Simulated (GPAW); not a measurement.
Li2HN (Imm2), treated twice.

The structure is orthorhombic, space group Imm2 (No. 44). The conventional cell has a = 3.546 Å, b = 5.415 Å, c = 3.455 Å, α = 90.00°, β = 90.00°, γ = 90.00°. Nearest to Li lie 1 H at 1.82 Å and 3 N at 2.11 to 2.14 Å. Nearest to H lie 1 N at 1.03 Å and 2 Li at 1.82 Å. N has 1 H at 1.03 Å and 6 Li at 2.11 to 2.14 Å nearest. Farther neighbours and most contacts between anions are not listed.

```xyz
4
Lattice="-1.7732 2.7074 1.7276 1.7732 -2.7074 1.7276 1.7732 2.7074 -1.7276" Properties=species:S:1:pos:R:3 pbc="T T T"
Li    0.0000    1.5371    1.8037
Li    1.7732    1.1703    0.0761
H     0.0000    0.0000    0.8206
N     0.0000    0.0000    3.2424
```

The cell and positions are those that the Materials Project relaxed with its own functionals (PBE, PBE+U or r2SCAN), kept fixed.

The first (GPAW, G0W0 on LDA, PAW, 4×4×4 mesh, 51 bands, screening to 78 eV, Godby-Needs plasmon pole) moved the gap on the mesh from 2.64 eV to 4.32 eV.

Question: What gap does the second give (GPAW, one-shot HSE06 on LDA, PAW, 4×4×4 mesh, static)?

4.18 eV, that is −0.14 eV from the first. A hybrid holds a fixed share of exchange, and no screening is computed.

The 4×4×4 mesh is coarse for this cell, which bears on the long-range parts of exchange and screening.

Wall times in the study that this comes from, which may hold more runs than are used here (GPAW, Li2HN, 4 atoms, cutoff 600 eV), all on 4 MPI ranks of Arm Neoverse V2, shared host:

| run | level | k-mesh | bands | screening cutoff | frequencies | wall time |
| --- | --- | --- | --- | --- | --- | --- |
| SCF | LDA | 10×10×10 | – | – | – | 14 s |
| states at fixed density | LDA | 4×4×4 | 121 | – | – | 9.8 s |
| G0W0 | LDA | 4×4×4 | 51 | 78 eV | plasmon pole | 13 s |
| hybrid levels | HSE06 on LDA | 4×4×4 | – | – | – | 2.6 s |

Each time is that of one step. Some steps read the files of earlier runs, which need not all be listed here.

[Paths, hosts, dates, memory and timing lines, banners, echoed tables and standing remarks are left out of the program output.]

[Logs are printed without paths, hosts, clocks, repeated set-up lines and the standing remarks that a program may print on its own settings, such as how far it seeks lower states.]

[Runs of the session that timed out or met a known fault of the program may be left out.]

[Hosts, paths, dates, database ids (printed as entryN), source tags and the programs' standing remarks are cut or masked in the printed files.]
